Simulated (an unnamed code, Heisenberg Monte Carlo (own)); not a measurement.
# InNi2SbO6: a mean-field model with two kinds of site, by hand

Given the couplings of InNi2SbO6, at what temperature do the two kinds of site order in mean field, and which carries the larger order?

Program: the unnamed code. Level of theory: PBE with U = 6 eV on Ni d; plane-wave spin-polarised DFT, collinear, default PAW files, exchange couplings from one run's states. Results are calculated unless marked as measured.

**What experiment says.**

“Spin and Dipole Ordering in Ni2InSbO6 and Ni2ScSbO6 with corundum-related structure” (2013, arxiv:1304.0474) reports for Ni2InSbO6, trigonal corundum-related Ni3TeO6 type, by SQUID magnetometry (solid state reaction ceramic): ordering temperature (Neel temperature) 76 K [estimated from the maximum slope of M/H x T versus T].

### 1. Set-up

Symmetry: R3, No. 146, trigonal system. The conventional cell has a = 5.286 Å, b = 5.286 Å, c = 14.240 Å, α = 90.00°, β = 90.00°, γ = 120.00°. Nearest to In lie 6 O at 2.13 to 2.29 Å. Nearest to Ni lie 6 O at 2.05 to 2.15 Å. Ni has 6 O at 2.08 to 2.16 Å nearest. Nearest to Sb lie 6 O at 2.00 to 2.06 Å. O has 1 Sb at 2.00 Å and 2 Ni at 2.08 to 2.15 Å and 1 In at 2.29 Å nearest. O has 2 Ni at 2.05 to 2.16 Å and 1 Sb at 2.06 Å and 1 In at 2.13 Å nearest. Farther neighbours and most contacts between anions are not listed.

### 2. The couplings

input.yaml reads:

```yaml
crystal:
  lattice:
    - [2.6431540372, 1.5260256949, 4.7466677741]
    - [-2.6431540372, 1.5260256949, 4.7466677741]
    - [0.0, -3.0520513898, 4.7466677741]
  atoms:
    - { symbol: In, position: [0.205683, 0.205683, 0.205683] }
    - { symbol: Ni, position: [0.998368, 0.998368, 0.998368], spin: 1.7 }
    - { symbol: Ni, position: [0.49317433, 0.49317433, 0.49317433], spin: -1.7 }
    - { symbol: Sb, position: [0.695951, 0.695951, 0.695951] }
    - { symbol: O, position: [0.786458, 0.083862, 0.412867] }
    - { symbol: O, position: [0.083862, 0.412867, 0.786458] }
    - { symbol: O, position: [0.412867, 0.786458, 0.083862] }
    - { symbol: O, position: [0.30214, 0.88285, 0.615045] }
    - { symbol: O, position: [0.88285, 0.615045, 0.30214] }
    - { symbol: O, position: [0.615045, 0.30214, 0.88285] }
magnetization:
  spin_polarized: true
kpoints:
  mp_grid: { grid: [6, 6, 6] }
  band_path:
    path:
      - [0.0, 0.0, 0.0]
      - [-0.5, -0.5, -0.5]
      - [-0.5, -0.2355723052, -0.7644276948]
      - [-0.2355723052, 0.2355723052, -0.5]
      - [0.0, 0.0, -0.5]
      - [0.0, 0.0, 0.0]
      - [0.0, 0.3677861526, -0.3677861526]
    npoints: 11
hamiltonian:
  xc: pbe
  hubbard:
    sites: [{ species: Ni, l: d, u_eff: 6.0, starting_ns: occupation_matrices }]
scf:
  occupations: { method: fermi_dirac, width: 0.1 }
  lower_state_search: "off"
output:
  write_bands: true
  eigenstates:
    nscf_kmesh: { grid: [6, 6, 6] }
    top_band: c100
    exchange_couplings: { magnetic: [{ species: Ni }] }
checkpoint:
  read: ground.run
```

Command:

```console
dft run input.yaml --threads 4 --pin off --max-ram 15360MiB --backend cpu --events-out ev --progress --plain --runs-dir out
```

Numbers of over 12 decimals in the logs are rounded to 6 here.

The program printed:

```text
[...]
k-point 1 ↑: bands = [... 46 lower, 8.7328, 8.8249, 9.3523, 9.4590, 11.7027, 13.6870, 13.7319, 15.0848, ... 9 higher]
  k-point 2 ↑: bands = [... 46 lower, 8.5572, 8.6524, 9.2793, 9.4912, 12.6624, 13.6236, 13.7695, 14.7869, ... 9 higher]
  k-point 39 ↓: bands = [... 46 lower, 8.7371, 8.7371, 9.2566, 9.2566, 13.3660, 13.9390, 13.9390, 14.1814, ... 9 higher]
Occupation matrices written to <dir>
[key lines of the parts left out:]
SCF converged after 17 iterations
Magnetization: -0.0000 μB (50.0000 up, 50.0000 down)
Free energy (F): -27160.684610 eV
Fermi energy:    10.524904 eV
```

The job ended after 13 min (4 threads of Arm Neoverse V1, shared host; peak memory 2.9 GiB; 51 min of CPU time).

This run about the antiferromagnetic state, at constrained moments, gave the couplings below, with E = −Σ J_ij e_i·e_j over ordered pairs of unit vectors. The magnetic atoms fall into two kinds: Ni(A) (Ni2) and Ni(B) (Ni3). For one atom of each kind the table lists the shells whose term z × |J| reaches 10 % of the larger total from either end (a cut chosen so that the result stays within 4 % of the full sum); s is +1 for parallel and −1 for opposed moments in this state.

| from | to | distance (Å) | z | s | J (meV) | z s J (meV) |
| --- | --- | --- | --- | --- | --- | --- |
| Ni(A) | Ni(B) | 3.82 | 3 | -1 | -1.16 | 3.48 |
| Ni(A) | Ni(B) | 3.91 | 3 | -1 | -2.61 | 7.83 |
| Ni(B) | Ni(A) | 3.82 | 3 | -1 | -1.16 | 3.48 |
| Ni(B) | Ni(A) | 3.91 | 3 | -1 | -2.61 | 7.83 |

### 3. The molecular fields

Let m_A and m_B be the thermal means along each atom's own direction. Each pair counts twice, so an atom of kind a feels h_a = 2 Σ_b M_ab m_b, with M_ab the sum of z s J from a to the atoms of kind b. For classical unit spins m_a ≈ h_a/(3 k_BT) near the transition, so order sets in where k_BT = (2/3) λ, with λ the largest eigenvalue of M.

| M (meV) | to Ni(A) | to Ni(B) |
| --- | --- | --- |
| from Ni(A) | 0 | 11.31 |
| from Ni(B) | 11.31 | 0 |

λ = (M_AA + M_BB)/2 + √[((M_AA − M_BB)/2)² + M_AB M_BA] = 0 + √[(0)² + 127.9] = 11.3 meV, so T = 2 × 11.31 / (3 × 0.08617) = 87.5 K. The program, with all shells, gives 85.7 K.

### 4. What came out

```yaml
largest_eigenvalue_of_m: 11.3 meV
mean_field_temperature_by_hand: 87.5 K
mean_field_temperature_of_the_program: 85.7 K
```

**Reading.** The 2 × 2 matrix gives a mean-field temperature of 87.5 K, 2.1 % from the program's value. The eigenvector has m_B/m_A = 1: just below the transition both kinds order alike. With fluctuations the other estimates are 54.0 K by Tyablikov, 56.7 K by Monte Carlo (own code), smoothed heat-capacity peak and 62.9 K by its susceptibility peak.

**Limits.** On simple test lattices, Monte Carlo cells of this size put the heat-capacity peak about 5 % under the transition. The temperatures are classical; the common factor (S+1)/S = 2 would raise each of them, so which level comes nearest to experiment can rest on a cancellation. This exercise is set only for crystals whose listed pairs give the program's mean-field value within 4 %, so that agreement is no test of the method. Temperatures are for classical spins of fixed length. The cell is a computed entry of a database, at its computed volume; whether it is the phase that this substance takes at low temperature was not checked, so the results belong to this structure alone. The program's own search for lower states was off in the run that this rests on.

Computed beside measured:

| quantity | measured | mean field, by hand | Tyablikov | Monte Carlo (own code), smoothed heat-capacity peak | its susceptibility peak |
| --- | --- | --- | --- | --- | --- |
| ordering temperature (K) | 76 | 88 (+15.1 %) | 54 (-29.0 %) | 57 (-25.4 %) | 63 (-17.3 %) |

Measured values from arxiv:1304.0474 (2013).

Verdict: For the ordering temperature, of the levels listed nearest comes mean field, by hand (+15.1 %, fair agreement) and farthest Tyablikov (-29.0 %, fair agreement). No cell relaxation is part of this session.

[Logs and program files are shortened in this print: banners, set-up blocks, solver, clock and traceback lines can be left out without a mark of their own.]

[Logs are printed without paths, hosts, clocks, repeated set-up lines and the standing remarks that a program may print on its own settings, such as how far it seeks lower states.]

[Hosts, paths, dates, database ids (printed as entryN), source tags and the programs' standing remarks are cut or masked in the printed files.]

[Where a cell is said to come from a database of computed structures, the database is the Materials Project.]
